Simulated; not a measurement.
## CeS (Fm-3m): phonons and vibrational spectra

The structure is cubic, space group Fm-3m (No. 225). Conventional cell: a = 5.536 Å, b = 5.536 Å, c = 5.536 Å, α = 90.00°, β = 90.00°, γ = 90.00°. Ce has 6 S at 2.77 Å nearest. S has 6 Ce at 2.77 Å nearest. Farther neighbours and most contacts between anions are not listed.

| Quantity | Value |
| --- | --- |
| method | DFT LDA+U, scalar-relativistic, plane waves, PAW |
| program | unnamed code |
| settings of one run | cutoff 420 eV, 16×16×16 k-mesh, 4×4×4 q-mesh, Methfessel-Paxton occupations, smearing width 0.2 eV, U eff Ce: 5.0 eV, Hubbard terms Ce f U_eff 5 eV |
| cost | 5 runs, 22 min in all on 4 threads of Arm Neoverse V2, shared host (the runs of this entry) |
| notes | This run has no spin polarisation, although Ce can carry a moment. The program’s warnings: eigensolver not converged, filled band counts differ across k points and unstable at wavevector. With no gap, or one that is small against the smearing, the frequencies hang on the k mesh and the smearing, most of all near Kohn anomalies. The phonon runs are without spin polarisation, although Ce often carries a moment. Spin-orbit coupling is left out, which can matter for the heavy elements here. A phonon run warned that its eigensolver left some bands unconverged in a pass. These are harmonic frequencies at zero temperature: anharmonic shifts, linewidths and thermal expansion are left out. |
| space group after relaxation (within 0.01 Å) | Fm-3m |
| volume per atom | 21.2 Å³ |
| electronic character | no gap on this mesh |
| highest optical mode at the zone centre (no LO-TO term) | 297 cm⁻¹ |
| lowest optical zone-centre mode | 297 cm⁻¹ |
| lowest mode on the q mesh (acoustic modes at Γ apart) | 59.5 cm⁻¹ |
| highest frequency on the path or at a solved wavevector | 339 cm⁻¹ |
| zero-point energy per atom | 38.9 meV |
| heat capacity at 300 K | 22.6 J/(mol atoms K) |
| vibrational entropy at 300 K | 29.9 J/(mol atoms K) |
| Debye temperature (second moment) | 435 K |
| imaginary modes on the 4×4×4 q mesh | none |

The structure is a minimum as far as tested: no mode is imaginary at the 8 irreducible wavevectors of the 4×4×4 mesh, and the softest away from the acoustic zeros lies at 59 cm⁻¹. The optical modes at Γ form one degenerate level at 297 cm⁻¹.

[Hosts, paths, dates, database ids (printed as entryN), source tags and the programs' standing remarks are cut or masked in the printed files.]
